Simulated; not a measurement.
# Angle-resolved view of bilayer T-NbTe2, part 2 of 3

How far below the vacuum do the levels of bilayer T-NbTe2 lie, and where along the normal do they sit? The plain 1×1 cell leaves out the charge-density wave that the real sheet forms. Spin–orbit coupling is left out of the bands unless a step names it.

DFT, LDA, plane-wave PAW, default files, scalar-relativistic.

So far. Step 2 (The crystal that the slab is cut from): At this lattice the functional leaves a pressure of -5.0 GPa, which narrows the bands against the functional's own equilibrium. At the Fermi level the DOS is 2.32 states/eV a cell, and on the broadened curves Nb 4d holds 69 % of the total there. Step 3 (Relaxation): Moves this large partly reflect the lattice, which isn't this functional's own: the parent crystal stands at -5.0 GPa.

### 4. Bands by layer (continued)

The DOS has structure finer than the step of the table below, so its rows give means over 1 eV, whole bins alone (the curve runs from -15.0 to 3.62 eV). Peaks (eV: height): total -11.0: 7.72, -2.9: 9.53, -2.4: 8.56, 1.3: 9.23; Te 5p -4.1: 3.93, -2.9: 5.65, -2.4: 4.81, -1.6: 4.13; Nb 4d -2.9: 3.38, 0.0: 3.17, 1.3: 6.70, 3.1: 2.67; Te 5s -11.0: 6.42; Nb 5s -12.2: 0.359, -11.8: 0.365, 1.6: 0.281, 3.1: 0.338.

* holds the states left over by the projection beside any projected weight of its own. The DOS by E, zero at the Fermi level; means over each step; values in states/eV/cell:

```
E (eV)   total   Te 5p    Nb 4d    Te 5s   Nb 5s   Nb 5p*    Te 4d
   -14  1.3e-5       0        0   8.4e-6  4.1e-6        0        0
   -13   0.419  0.0183  0.00575    0.285   0.108  0.00141   1.2e-5
   -12    2.02  0.0957   0.0919     1.52   0.306   0.0116   1.6e-4
   -11    5.49   0.135    0.518     4.61   0.188   0.0385   3.7e-4
   -10  0.0689  8.3e-4  0.00588   0.0612  4.5e-4   5.4e-4   3.6e-6
    -9       0       0        0        0       0        0        0
    -8       0       0        0        0       0        0        0
    -7       0       0        0        0       0        0        0
    -6   0.412   0.286   0.0761  0.00751  0.0394  0.00277   1.1e-4
    -5    3.36    2.42    0.627   0.0696   0.209   0.0321   9.8e-4
    -4    4.21    2.88    0.938    0.145   0.180   0.0611  0.00162
    -3    6.92    4.16     2.35    0.197  0.0949    0.115  0.00375
    -2    5.97    3.76     1.88    0.170  0.0431    0.110  0.00311
    -1    3.28    1.96     1.18   0.0583  0.0171   0.0677  0.00145
     0    3.40   0.980     2.27   0.0482  0.0263   0.0714  0.00202
     1    5.70    1.73     3.76   0.0499  0.0657   0.0977  0.00144
     2    3.41   0.825     2.33   0.0555   0.104   0.0956   9.6e-4
     3    4.69    1.84     2.07    0.172   0.153    0.459  0.00324
```

This run's widths, added to any smearing of the DOS itself: Gaussian 0.3 eV, Lorentzian 0.05 eV plus 0.08 an eV of depth. The intensity by binding energy, zero at the Fermi level; values in % of the maximum within 13 eV:

```
binding energy (eV)  21.2 eV  150 eV  1486.7 eV  5414.7 eV  9251.7 eV
               -1.0     1.28    1.39       1.38       1.37       1.07
               -0.5     2.47    2.55       2.37       2.13       1.62
                0.0     44.3    42.2       31.5       19.5       13.2
                0.5     52.3    50.6       42.0       31.2       22.1
                1.0     46.8    46.5       45.8       41.9       30.9
                1.5     59.9    61.0       65.9       66.0       49.8
                2.0     66.7    67.8       71.5       70.3       52.9
                2.5     99.6    99.4       97.7       89.4       66.5
                3.0     92.3    92.8       94.9       90.4       67.8
                3.5     52.8    54.7       59.6       60.8       46.3
                4.0     47.2    50.2       56.8       60.5       46.4
                4.5     36.2    38.3       46.0       50.4       38.8
                5.0     32.2    32.9       41.6       45.9       35.3
                5.5     19.0    19.8       25.0       27.8       21.6
                6.0     6.34    7.06       8.67       9.89       7.87
                6.5     2.67    3.47       4.09       4.96       4.15
                7.0     1.64    2.61       2.99       3.90       3.43
                7.5     1.20    2.43       2.72       3.81       3.49
                8.0    0.978    2.62       2.88       4.29       4.07
                8.5    0.895    3.21       3.48       5.44       5.27
                9.0    0.943    4.46       4.79       7.74       7.61
                9.5     1.22    7.25       7.71       12.7       12.6
               10.0     2.15    14.7       15.5       25.9       25.8
               10.5     4.97    35.5       37.1       62.4       62.4
               11.0     6.99    55.1       58.8       99.1       99.1
               11.5        -    44.6       49.0       83.0       83.0
               12.0        -    27.1       30.7       52.6       52.5
               12.5        -    15.5       18.1       31.2       31.1
               13.0        -    8.87       10.5       18.1       18.0
               13.5        -    4.99       5.82       9.97       9.94
               14.0        -    3.06       3.51       5.96       5.93
               14.5        -    2.10       2.38       4.00       3.98
```

Maxima picked by a test of local sharpness, so broad peaks and shoulders can be missing; peaks within 0.45 eV of a curve's cut are left out. Valence peaks, by row:

```
photon energy (eV)  binding energy (eV)  height (% of the maximum within 13 eV)  main shell  its share (%)
              21.2                 2.75                                     100       Nb 4d          68.21
              21.2                 2.55                                   99.84       Nb 4d          69.24
              21.2                 1.65                                   63.71       Nb 4d           59.2
              21.2                  0.8                                   49.18       Nb 4d          72.05
              21.2                  0.2                                   68.39       Nb 4d          87.67
               150                11.05                                   55.47       Te 5s          83.33
               150                 2.75                                     100       Nb 4d          62.83
               150                 2.55                                    99.6       Nb 4d          63.93
               150                 1.65                                   65.09       Nb 4d          53.38
               150                  0.8                                   48.35       Nb 4d          67.51
               150                  0.2                                   65.18       Nb 4d          84.73
              1487                11.05                                   59.36       Te 5s          88.74
              1487                    4                                   56.96       Te 5p          69.15
              1487                 2.85                                     100       Te 5p          59.22
              1487                 1.65                                   70.68       Te 5p          66.68
              1487                  0.2                                   48.89       Nb 4d          65.51
              5415                11.05                                     100       Te 5s          95.72
              5415                 4.05                                   60.81       Te 5p          82.83
              5415                 2.85                                   93.63       Te 5p          80.98
              5415                 1.65                                   71.22       Te 5p          84.51
              5415                 0.25                                   30.93       Te 5p          65.42
              9252                11.05                                     100       Te 5s          96.95
              9252                 4.05                                   46.76       Te 5p          82.43
              9252                 2.85                                   69.96       Te 5p          82.99
              9252                 1.65                                   53.77       Te 5p          85.68
```

From the Fermi level. Planar mean, electrostatic potential against z:

```
z (Å)  planar mean, electrostatic potential (eV)
  0.0                                       4.93
  0.5                                       4.93
  1.0                                       4.93
  1.5                                       4.93
  2.0                                       4.93
  2.5                                       4.93
  3.0                                       4.93
  3.5                                       4.93
  4.0                                       4.93
  4.5                                       4.92
  5.0                                       4.91
  5.5                                       4.88
  6.0                                       4.73
  6.5                                       4.10
  7.0                                       1.56
  7.5                                      -2.25
  8.0                                      0.645
  8.5                                      -3.12
  9.0                                      -4.98
  9.5                                      -11.4
 10.0                                      -13.0
 10.5                                      -6.49
 11.0                                      -4.26
 11.5                                      0.262
 12.0                                      -2.23
 12.5                                     -0.154
 13.0                                       1.79
 13.5                                      -2.17
 14.0                                     -0.555
 14.5                                      -1.40
 15.0                                      -5.13
 15.5                                      -9.31
 16.0                                      -13.7
 16.5                                      -8.11
 17.0                                      -4.58
 17.5                                     -0.891
 18.0                                     -0.533
 18.5                                      -1.56
 19.0                                       3.11
 19.5                                       4.48
 20.0                                       4.82
 20.5                                       4.90
 21.0                                       4.92
 21.5                                       4.92
 22.0                                       4.93
 22.5                                       4.93
 23.0                                       4.93
 23.5                                       4.93
 24.0                                       4.93
 24.5                                       4.93
 25.0                                       4.93
 25.5                                       4.93
```

Shapes are the site's partial DOS without matrix elements, which overweights lines from ligand s bands. The intensity, Nb L-beta2 by emission energy less the core level's binding energy, zero at the Fermi level; read off at these points:

emission energy less the core level's binding energy (eV), intensity, Nb L-beta2 (% of the unpolarised maximum) and a bar:
```
   -14.50        2.6 
   -14.00        3.2 
   -13.50        4.0 
   -13.00        5.2 #
   -12.50        6.9 #
   -12.00        9.1 ##
   -11.50       11.2 ###
   -11.00       12.1 ###
   -10.50       11.2 ###
   -10.00        9.4 ##
    -9.50        8.0 ##
    -9.00        7.4 #
    -8.50        7.5 ##
    -8.00        8.2 ##
    -7.50        9.6 ##
    -7.00       11.9 ###
    -6.50       15.8 ####
    -6.00       21.9 ######
    -5.50       30.5 #########
    -5.00       40.4 ############
    -4.50       51.2 ###############
    -4.00       64.0 ###################
    -3.50       79.5 ########################
    -3.00       94.4 ############################
    -2.58       99.9 ##############################
    -2.50       99.9 ##############################
    -2.00       93.7 ############################
    -1.50       84.2 #########################
    -1.00       77.5 #######################
    -0.50       71.1 #####################
     0.00       57.1 #################
     0.50       37.9 ###########
     1.00       24.0 #######
```

Sums over each group's atoms; left-over states aren't shared out by site. Site centres, by row:

```
       group  element  shell  occupied states  centre of occupied part (eV)  centre up to the window's top (eV)
     layer 1       Te     5s            1.796                        -10.36                              -9.871
     layer 1       Te     5p            4.077                        -2.833                              -1.651
     layer 1       Te     4d         0.002898                        -2.927                              -1.167
     layer 2       Nb     5s           0.5991                        -7.979                              -5.622
     layer 2       Nb     4d            4.445                        -2.971                             -0.5717
     layer 3       Te     5s            1.776                        -10.64                              -10.01
     layer 3       Te     5p            4.061                        -3.347                              -2.104
     layer 3       Te     4d          0.00348                        -2.934                              -1.163
other layers       Te     5s            3.572                         -10.5                              -9.943
other layers       Te     5p            8.137                        -3.089                              -1.875
other layers       Te     4d         0.006377                        -2.931                              -1.165
other layers       Nb     5s           0.5991                        -7.979                              -5.622
other layers       Nb     4d            4.445                        -2.971                             -0.5717
```

Shapes are the site's partial DOS without matrix elements, which overweights lines from ligand s bands. Emission peaks, by row:

```
      line  energy (eV)  height (%)
Nb L-beta2          -11       12.13
Nb L-beta2        -2.55         100
```

Recipe: projected DOS times atomic cross section and asymmetry factor (unpolarised light, 54.7° from the beam), occupied states only, Fermi edge at 300 K, a Lorentzian width of 0.05 eV growing by 0.08 eV per eV of binding energy, and a resolution of 0.3 eV. Each atom is damped by exp[−depth/(λ cos θ)], θ = 45° from the normal, λ from the universal curve. Curves are cut 10 eV under the photon energy, above any shell that the free atom's threshold puts out of reach, or at the lower edge of the window: 11.2 eV at 21.2 eV, 15 eV at 150 eV, 15 eV at 1486.7 eV, 15 eV at 5414.7 eV and 15 eV at 9251.7 eV. A star in tables and legends marks shells that hold the states left over by the projection (1.0 % of the filled ones), a stand-in for orbitals that the files don't project on. Matrix elements of the solid and inelastic losses aren't modelled, nor non-dipole terms, which matter above 3 keV.

Share of each shell in the spectrum's area (%), by photon energy:

```
shell  21.2 eV  150 eV  1486.7 eV  5414.7 eV  9251.7 eV
Te 5s      0.2    24.5       26.9       42.0       50.0
Te 5p     34.3    27.5       45.8       50.4       45.4
Nb 5s      0.0     1.1        1.1        1.5        1.7
Nb 4d     65.4    46.8       25.8        5.9        2.7
```

Regions along c: top from 15.1 to 21.7 Å, middle from 10.7 to 15.1 Å.

States with weight above 0.08 nearest the zero at K of the zone, within the window kept, -5.7 to 3.3 eV (levels that the program groups as degenerate share a row):

```
E (eV)  weight, total  weight, top  weight, middle
 -4.11           2.00         0.98            0.03
 -3.22           1.00         0.40            0.21
 -2.70           2.00         0.68            0.65
 -2.55           1.00         0.24            0.53
 -2.45           2.00         0.79            0.42
  0.86           2.00         0.85            0.29
  0.94           1.00         0.45            0.10
  0.95           1.00         0.45            0.10
  1.39           2.00         0.85            0.29
  2.79           2.00         0.85            0.30
```

States with weight above 0.08 nearest the zero at Γ of the zone, within the window kept, -5.7 to 3.3 eV (levels that the program groups as degenerate share a row):

```
E (eV)  weight, total  weight, top  weight, middle
 -2.48           2.00         0.75            0.50
 -2.46           1.00         0.35            0.29
 -2.40           2.00         0.79            0.42
 -0.92           1.00         0.41            0.19
 -0.13           1.00         0.39            0.21
 -0.08           2.00         0.87            0.26
 -0.06           2.00         0.88            0.24
  0.53           2.00         0.52            0.97
  0.88           2.00         0.59            0.83
  1.04           1.00         0.24            0.52
```

States with weight above 0.08 nearest the zero at M of the zone, within the window kept, -5.7 to 3.3 eV (levels that the program groups as degenerate share a row):

```
E (eV)  weight, total  weight, top  weight, middle
 -2.48           1.00         0.42            0.17
 -1.52           1.00         0.40            0.20
 -1.16           1.00         0.34            0.32
 -0.99           1.00         0.43            0.14
 -0.66           1.00         0.30            0.40
 -0.62           1.00         0.27            0.47
  1.27           1.00         0.48            0.03
  1.27           1.00         0.48            0.03
  1.83           1.00         0.46            0.08
  1.84           1.00         0.45            0.10
```

The largest force component on a free atom is 0.138 eV/Å. The relaxation held a dispersion term that this run leaves out, so the two needn't agree; the term doesn't enter the levels. At the Fermi level the DOS is 4.67 states/eV a cell, and on the broadened curves Nb 4d holds 68 % of the total there.

Cost of the run (SCF, states at listed k-points, fields at the nuclei and DOS, LDA, NbTe2, 6 atoms, k-mesh 12×12×1, cutoff 420 eV): 7.1 s of wall time on 4 threads of Intel Xeon 6975P-C (Granite Rapids), shared host.

(Continued in part 3 of 3.)

[Logs are printed without paths, hosts, clocks, repeated set-up lines and the standing remarks that a program may print on its own settings, such as how far it seeks lower states.]

[Hosts, paths, dates, database ids (printed as entryN), source tags and the programs' standing remarks are cut or masked in the printed files.]

[Maps of the electrostatic potential energy from the program leave out the sawtooth potential of an applied field or a dipole correction, so their vacuum need not be flat; work functions include it.]
